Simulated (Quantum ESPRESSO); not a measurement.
# Band extrema and thermoelectric coefficients of NaHO, part 2 of 5

How do electrons and holes move in NaHO? Find the band edges, their curvature and the transport coefficients against doping.

Quantum ESPRESSO 7.5; DFT PBEsol, scalar-relativistic, plane waves, GBRV ultrasoft pseudopotentials.

So far, gap on the ground-state mesh (eV): step 2 (a first look on a coarse mesh) 3.21.

### 3. Relaxation

Gaps and masses hang on the geometry, which is therefore relaxed at this level first.

File relax.in:

```
&CONTROL
  calculation   = 'vc-relax'
  prefix        = 'x'
  outdir        = './tmp'
  pseudo_dir    = './pseudo'
  tprnfor       = .true.
  tstress       = .true.
  forc_conv_thr = 2.0d-05
  etot_conv_thr = 1.0d-07
  nstep         = 40
/
&SYSTEM
  ibrav       = 0
  nat         = 3
  ntyp        = 3
  ecutwfc     = 45.0
  ecutrho     = 270.0
  occupations = 'fixed'
  nbnd        = 10
/
&ELECTRONS
  conv_thr         = 1.0d-11
  mixing_beta      = 0.7
  electron_maxstep = 100
/
&IONS
/
&CELL
  press_conv_thr = 0.1
/
ATOMIC_SPECIES
 Na     22.9898  Na.upf
 H       1.0080  H.upf
 O      15.9990  O.upf
CELL_PARAMETERS angstrom
     1.905653039    1.100229295    2.540512000
    -1.905653039    1.100229295    2.540512000
     0.000000000   -2.200458591    2.540512000
ATOMIC_POSITIONS crystal
 Na     0.014030000   0.014030000   0.014030000
 H      0.613306000   0.613306000   0.613306000
 O      0.485869000   0.485869000   0.485869000
K_POINTS automatic
 9 9 9 0 0 0
```

On the command line:

```bash
$ OMP_NUM_THREADS=1 mpirun -n 4 pw.x -nk 4 -in relax.in > relax.out
```

What it wrote:

```text
[banner, memory and clock lines left out]
Program PWSCF v.7.5

     Message from routine setup:
     using ibrav=0 with symmetry is DISCOURAGED, use correct ibrav instead

     G-vector sticks info

     bravais-lattice index     =            0
     lattice parameter (alat)  =       6.3513  a.u.
     unit-cell volume          =     215.6732 (a.u.)^3
     number of atoms/cell      =            3
     number of atomic types    =            3
     number of electrons       =        16.00
     number of Kohn-Sham states=           10
     kinetic-energy cutoff     =      45.0000  Ry
     charge density cutoff     =     270.0000  Ry
     scf convergence threshold =      1.0E-11
     mixing beta               =       0.7000
     number of iterations used =            8  plain     mixing
     energy convergence thresh.=      1.0E-07
     force convergence thresh. =      2.0E-05
     press convergence thresh. =      1.0E-01
     Exchange-correlation= SLA  PW   PSX  PSC
                           (   1   4  10   8   0   0   0)
     nstep                     =           40

     celldm(1)=   6.351341  celldm(2)=   0.000000  celldm(3)=   0.000000
     celldm(4)=   0.000000  celldm(5)=   0.000000  celldm(6)=   0.000000

     crystal axes: (cart. coord. in units of alat)
               a(1) = (   0.566992   0.327353   0.755883 )
               a(2) = (  -0.566992   0.327353   0.755883 )
               a(3) = (   0.000000  -0.654706   0.755883 )

     reciprocal axes: (cart. coord. in units 2 pi/alat)
               b(1) = (  0.881846  0.509134  0.440985 )
               b(2) = ( -0.881846  0.509134  0.440985 )
               b(3) = (  0.000000 -1.018268  0.440985 )

     PseudoPot. # 1 for Na read from file:
     ./pseudo/Na.upf
     Pseudo is Ultrasoft, Zval =  9.0
     Using radial grid of  819 points,  5 beta functions with:
                l(1) =   0
                l(2) =   0
                l(3) =   1
                l(4) =   1
                l(5) =   2
     Q(r) pseudized with  8 coefficients,  rinner =    1.250   1.250   1.250
                                                       1.250   1.250

     PseudoPot. # 2 for H  read from file:
     ./pseudo/H.upf
     Pseudo is Ultrasoft, Zval =  1.0
     Using radial grid of  615 points,  2 beta functions with:
                l(1) =   0
                l(2) =   0
     Q(r) pseudized with  8 coefficients,  rinner =    0.700

     PseudoPot. # 3 for O  read from file:
     ./pseudo/O.upf
     Pseudo is Ultrasoft + core correction, Zval =  6.0
     Using radial grid of  737 points,  5 beta functions with:
                l(1) =   0
                l(2) =   0
                l(3) =   1
                l(4) =   1
                l(5) =   2
     Q(r) pseudized with  8 coefficients,  rinner =    0.900   0.900   0.900
                                                       0.900   0.900

     atomic species   valence    mass     pseudopotential
     Na                9.00    22.98980     Na( 1.00)
     H                 1.00     1.00800     H ( 1.00)
     O                 6.00    15.99900     O ( 1.00)

      6 Sym. Ops. (no inversion) found

   Cartesian axes

     site n.     atom                  positions (alat units)
         1        Na     tau(   1) = (  -0.0000000  -0.0000000   0.0318151  )
         2        H      tau(   2) = (   0.0000000  -0.0000000   1.3907631  )
         3        O      tau(   3) = (   0.0000000  -0.0000000   1.1017806  )

     number of k points=    85
                       cart. coord. in units 2pi/alat
        k(    1) = (   0.0000000   0.0000000   0.0000000), wk =   0.0027435
        k(    2) = (   0.0000000  -0.1131409   0.0489984), wk =   0.0164609
        k(    3) = (   0.0000000  -0.2262818   0.0979967), wk =   0.0164609
        k(    4) = (   0.0000000  -0.3394227   0.1469951), wk =   0.0164609
        k(    5) = (   0.0000000  -0.4525636   0.1959934), wk =   0.0164609
        k(    6) = (  -0.0979829  -0.0565704   0.0979967), wk =   0.0164609
        k(    7) = (  -0.0979829  -0.1697113   0.1469951), wk =   0.0329218
        k(    8) = (  -0.0979829  -0.2828522   0.1959934), wk =   0.0329218
        k(    9) = (  -0.0979829  -0.3959931   0.2449918), wk =   0.0329218
        k(   10) = (  -0.0979829   0.5091340  -0.1469951), wk =   0.0329218
        k(   11) = (  -0.0979829   0.3959931  -0.0979967), wk =   0.0329218
        k(   12) = (  -0.0979829   0.2828522  -0.0489984), wk =   0.0329218
        k(   13) = (  -0.0979829   0.1697113   0.0000000), wk =   0.0164609
        k(   14) = (  -0.1959658  -0.1131409   0.1959934), wk =   0.0164609
        k(   15) = (  -0.1959658  -0.2262818   0.2449918), wk =   0.0329218
        k(   16) = (  -0.1959658  -0.3394227   0.2939902), wk =   0.0329218
[...]
Dense  grid:    16213 G-vectors     FFT dimensions: (  36,  36,  36)

     Smooth grid:     8817 G-vectors     FFT dimensions: (  27,  27,  27)

     Check: negative core charge=   -0.000003

     Initial potential from superposition of free atoms

     starting charge      15.9936, renormalised to      16.0000
     Starting wfcs are   10 randomized atomic wfcs

     per-process dynamical memory:    28.0 Mb

     Self-consistent Calculation

     iteration #  1     ecut=    45.00 Ry     beta= 0.70
     Davidson diagonalization with overlap
     ethr =  1.00E-02,  avg # of iterations =  3.9

     total energy              =    -128.45883022 Ry
     estimated scf accuracy    <       0.47447916 Ry

     iteration #  2     ecut=    45.00 Ry     beta= 0.70
     Davidson diagonalization with overlap
     ethr =  2.97E-03,  avg # of iterations =  2.4

     total energy              =    -128.54889000 Ry
     estimated scf accuracy    <       0.69160770 Ry

     iteration #  3     ecut=    45.00 Ry     beta= 0.70
     Davidson diagonalization with overlap
     ethr =  2.97E-03,  avg # of iterations =  2.0

     total energy              =    -128.67692714 Ry
     estimated scf accuracy    <       0.00328261 Ry

     iteration #  4     ecut=    45.00 Ry     beta= 0.70
     Davidson diagonalization with overlap
     ethr =  2.05E-05,  avg # of iterations =  3.1

     total energy              =    -128.67730586 Ry
     estimated scf accuracy    <       0.00085789 Ry

     iteration #  5     ecut=    45.00 Ry     beta= 0.70
     Davidson diagonalization with overlap
     ethr =  5.36E-06,  avg # of iterations =  1.7

     total energy              =    -128.67731725 Ry
     estimated scf accuracy    <       0.00008109 Ry

     iteration #  6     ecut=    45.00 Ry     beta= 0.70
     Davidson diagonalization with overlap
[...]
k(   85) = (   0.0000000   0.9181685   0.2020592), wk =   0.0164609

     Dense  grid:    15211 G-vectors     FFT dimensions: (  36,  36,  36)

     Smooth grid:     8275 G-vectors     FFT dimensions: (  27,  27,  27)

     Check: negative core charge=   -0.000003

     Initial potential from superposition of free atoms

     starting charge      15.9936, renormalised to      16.0000
     Starting wfcs are   10 randomized atomic wfcs

     per-process dynamical memory:    33.2 Mb

     Self-consistent Calculation

[...]
total energy              =    -128.67855669 Ry
[...]
iteration #  5     ecut=    45.00 Ry     beta= 0.70
     Davidson diagonalization with overlap
     ethr =  3.19E-06,  avg # of iterations =  2.3

     total energy              =    -128.67859869 Ry
     estimated scf accuracy    <       0.00001634 Ry

     iteration #  6     ecut=    45.00 Ry     beta= 0.70
     Davidson diagonalization with overlap
     ethr =  1.02E-07,  avg # of iterations =  2.1

     total energy              =    -128.67860417 Ry
     estimated scf accuracy    <       0.00000343 Ry

     iteration #  7     ecut=    45.00 Ry     beta= 0.70
     Davidson diagonalization with overlap
     ethr =  2.14E-08,  avg # of iterations =  2.0

     total energy              =    -128.67860470 Ry
     estimated scf accuracy    <       0.00000003 Ry

     iteration #  8     ecut=    45.00 Ry     beta= 0.70
     Davidson diagonalization with overlap
     ethr =  2.07E-10,  avg # of iterations =  3.0

     total energy              =    -128.67860470 Ry
     estimated scf accuracy    <       0.00000007 Ry

     iteration #  9     ecut=    45.00 Ry     beta= 0.70
     Davidson diagonalization with overlap
     ethr =  2.07E-10,  avg # of iterations =  2.0

     total energy              =    -128.67860472 Ry
     estimated scf accuracy    <          1.3E-09 Ry

     iteration # 10     ecut=    45.00 Ry     beta= 0.70
     Davidson diagonalization with overlap
     ethr =  8.20E-12,  avg # of iterations =  2.0

     total energy              =    -128.67860472 Ry
     estimated scf accuracy    <          3.0E-12 Ry

     iteration # 11     ecut=    45.00 Ry     beta= 0.70
     Davidson diagonalization with overlap
     ethr =  1.00E-13,  avg # of iterations =  2.0

     total energy              =    -128.67860472 Ry
     estimated scf accuracy    <          9.4E-13 Ry

     iteration # 12     ecut=    45.00 Ry     beta= 0.70
     Davidson diagonalization with overlap
     ethr =  1.00E-13,  avg # of iterations =  1.0

     End of self-consistent calculation

          k = 0.0000 0.0000 0.0000 (  1047 PWs)   bands (ev):

[...]
k = 0.0000-0.1148 0.0505 (  1050 PWs)   bands (ev):

[...]
k = 0.0000-0.2295 0.1010 (  1042 PWs)   bands (ev):

[...]
k = 0.0000-0.4591 0.2021 (  1044 PWs)   bands (ev):

[...]
k =-0.0994 0.5165-0.1515 (  1043 PWs)   bands (ev):

[...]
k =-0.0994 0.4017-0.1010 (  1042 PWs)   bands (ev):

[...]
k =-0.0994 0.2869-0.0505 (  1042 PWs)   bands (ev):

[...]
k =-0.1988 0.5739-0.1010 (  1036 PWs)   bands (ev):

[...]
k =-0.1988 0.4591-0.0505 (  1030 PWs)   bands (ev):

[...]
k =-0.2982 0.6312-0.0505 (  1025 PWs)   bands (ev):

[...]
k = 0.0000 0.0000 0.1515 (  1039 PWs)   bands (ev):

[...]
k =-0.0994 0.6312-0.0505 (  1037 PWs)   bands (ev):

[...]
k =-0.1988-0.2295 0.4041 (  1041 PWs)   bands (ev):

[...]
k =-0.2982-0.1722 0.4546 (  1039 PWs)   bands (ev):

[...]
k = 0.4970 0.0574-0.2526 (  1036 PWs)   bands (ev):

[...]
k = 0.3976 0.2295-0.2526 (  1023 PWs)   bands (ev):

[...]
k = 0.3976 0.1148-0.2021 (  1033 PWs)   bands (ev):

[...]
k = 0.2982 0.1722-0.1515 (  1034 PWs)   bands (ev):

[...]
k = 0.0000 0.0000 0.3031 (  1048 PWs)   bands (ev):

[...]
k =-0.0000-0.1148 0.3536 (  1040 PWs)   bands (ev):

[...]
k =-0.0000-0.2295 0.4041 (  1042 PWs)   bands (ev):

[...]
k =-0.0994-0.0574 0.4041 (  1038 PWs)   bands (ev):

[...]
k =-0.0994-0.1722 0.4546 (  1044 PWs)   bands (ev):

[...]
k =-0.1988-0.1148 0.5051 (  1043 PWs)   bands (ev):

[...]
k =-0.1988 0.8034 0.1010 (  1035 PWs)   bands (ev):

[...]
k =-0.1988 0.6886 0.1515 (  1032 PWs)   bands (ev):

[...]
k =-0.1988 0.5739 0.2021 (  1032 PWs)   bands (ev):

[...]
k = 0.5964 0.3443-0.3031 (  1033 PWs)   bands (ev):

[...]
k = 0.5964 0.2295-0.2526 (  1029 PWs)   bands (ev):

[...]
k = 0.4970 0.2869-0.2021 (  1030 PWs)   bands (ev):

[...]
k =-0.0000 0.0000 0.4546 (  1024 PWs)   bands (ev):

[...]
k = 0.0000-0.1148 0.5051 (  1034 PWs)   bands (ev):

[...]
k =-0.0000 0.8034 0.1010 (  1034 PWs)   bands (ev):

   -46.8919 -19.0768 -19.0138 -18.9923 -14.6361  -2.9700   0.9604   1.3901
     9.7440  11.7295

          k =-0.0000 0.6886 0.1515 (  1036 PWs)   bands (ev):

   -46.8922 -19.0562 -19.0286 -18.9982 -14.6611  -2.7658   0.7392   1.3152
    10.1174  12.0113

          k =-0.0994-0.0574 0.5557 (  1032 PWs)   bands (ev):

   -46.8915 -19.0881 -19.0002 -18.9942 -14.6139  -3.1397   1.2785   1.3273
     9.2382  11.8238

          k =-0.0994 0.8608 0.1515 (  1032 PWs)   bands (ev):

   -46.8911 -19.0820 -19.0080 -18.9983 -14.6060  -3.0966   1.1044   1.2846
     9.6219  12.0378

          k =-0.0994 0.7460 0.2021 (  1035 PWs)   bands (ev):

   -46.8915 -19.0613 -19.0194 -19.0052 -14.6364  -2.9069   0.9296   1.2039
    10.0532  12.3044

          k = 0.6958 0.4017-0.2526 (  1033 PWs)   bands (ev):

   -46.8910 -19.0774 -19.0090 -19.0030 -14.6060  -3.0737   1.0747   1.2312
     9.7514  12.2282

          k = 0.0000 0.0000 0.6062 (  1039 PWs)   bands (ev):

   -46.8908 -19.0997 -18.9965 -18.9965 -14.5703  -3.2761   1.3164   1.3164
     9.0831  12.0876

          k = 0.0000 0.9182 0.2021 (  1027 PWs)   bands (ev):

   -46.8906 -19.0961 -19.0018 -18.9976 -14.5671  -3.2518   1.2137   1.2973
     9.2947  12.2193

     highest occupied, lowest unoccupied level (ev):     1.9091    5.2661

!    total energy              =    -128.67860472 Ry
     estimated scf accuracy    <          2.2E-14 Ry

     The total energy is the sum of the following terms:
     one-electron contribution =     -81.15575266 Ry
     hartree contribution      =      46.15909322 Ry
     xc contribution           =     -22.10608573 Ry
     ewald contribution        =     -71.57585955 Ry

     convergence has been achieved in  12 iterations

     Forces acting on atoms (cartesian axes, Ry/au):

     atom    1 type  1   force =     0.00000000   -0.00000000   -0.00001175
     atom    2 type  2   force =    -0.00000000    0.00000000    0.00001838
     atom    3 type  3   force =    -0.00000000   -0.00000000   -0.00000663

     Total force =     0.000023     Total SCF correction =     0.000000

     Computing stress (Cartesian axis) and pressure

          total   stress  (Ry/bohr**3)                   (kbar)     P=        0.38
   0.00000256  -0.00000000   0.00000000            0.38       -0.00        0.00
  -0.00000000   0.00000256   0.00000000           -0.00        0.38        0.00
   0.00000000   0.00000000   0.00000270            0.00        0.00        0.40

     XML data file, charge density, pseudopotentials, collected wavefunctions
```

Run time: 32 s. Hardware: 4 MPI ranks of AMD EPYC 9R45 (Zen 5), shared host; peak memory 0.09 GiB.

Relaxation path (22 of 24):

| step | energy less that of the first step (eV) | largest force (eV/Å) | volume (Å³) |
| --- | --- | --- | --- |
| 1 | 0.0000 | 0.7012 | 31.96 |
| 2 | -0.0004 | 0.7731 | 31.78 |
| 3 | -0.0100 | 0.1241 | 31.47 |
| 4 | -0.0144 | 0.1934 | 30.95 |
| 5 | -0.0171 | 0.1894 | 30.28 |
| 6 | -0.0176 | 0.0686 | 30.12 |
| 8 | -0.0179 | 0.0410 | 30.08 |
| 9 | -0.0181 | 0.0600 | 30.07 |
| 10 | -0.0183 | 0.0627 | 30.06 |
| 11 | -0.0185 | 0.0360 | 30.06 |
| 12 | -0.0185 | 0.0184 | 30.07 |
| 13 | -0.0185 | 0.0064 | 30.07 |
| 14 | -0.0185 | 0.0097 | 30.08 |
| 15 | -0.0185 | 0.0125 | 30.08 |
| 16 | -0.0185 | 0.0145 | 30.08 |
| 17 | -0.0185 | 0.0158 | 30.09 |
| 19 | -0.0185 | 0.0137 | 30.11 |
| 20 | -0.0185 | 0.0076 | 30.13 |
| 21 | -0.0185 | 0.0038 | 30.13 |
| 22 | -0.0185 | 0.0011 | 30.13 |
| 23 | -0.0185 | 0.0000 | 30.13 |
| 24 | -0.0171 | 0.0005 | 30.13 |

| conventional cell, symmetrised | before | after | change |
| --- | --- | --- | --- |
| a (Å) | 3.811 | 3.757 | -1.4 % |
| b (Å) | 3.811 | 3.757 | -1.4 % |
| c (Å) | 7.622 | 7.393 | -3.0 % |
| volume (Å³/atom) | 10.65 | 10.04 | -5.7 % |

The atoms that moved most (Å, as changes of fractional coordinates times the final cell):

| atom | dx | dy | dz | length |
| --- | --- | --- | --- | --- |
| O3 | 0.000 | 0.000 | -0.032 | 0.032 |
| Na1 | 0.000 | 0.000 | 0.023 | 0.023 |
| H2 | 0.000 | 0.000 | 0.009 | 0.009 |

Final coordinates:

```cif
data_structure
_symmetry_space_group_name_H-M 'P 1'
_symmetry_Int_Tables_number 1
_cell_length_a 3.2830
_cell_length_b 3.2830
_cell_length_c 3.2830
_cell_angle_alpha 69.810
_cell_angle_beta 69.810
_cell_angle_gamma 69.810
_cell_volume 30.13
loop_
_atom_site_label
_atom_site_type_symbol
_atom_site_fract_x
_atom_site_fract_y
_atom_site_fract_z
_atom_site_occupancy
Na1 Na 0.01709 0.01709 0.01709 1
H2 H 0.61455 0.61455 0.61455 1
O3 O 0.48157 0.48157 0.48157 1
```

Numbers from this step:

| Item | Value |
| --- | --- |
| free energy | -1750.7616 eV |
| energy per atom | -583.5872 eV |
| volume per atom | 10.04 Å³ |
| pressure | 0.03867 GPa |
| gap on the ground-state mesh | 3.357 eV |

The relaxation ends with a largest force of 4.7e-4 eV/Å.

(Continued in part 3 of 5.)

[Launcher and loader lines and one remark on files are left out of these logs.]

[Logs are printed without paths, hosts, clocks, repeated set-up lines and the standing remarks that a program may print on its own settings, such as how far it seeks lower states.]

[Hosts, paths, dates, database ids (printed as entryN), source tags and the programs' standing remarks are cut or masked in the printed files.]
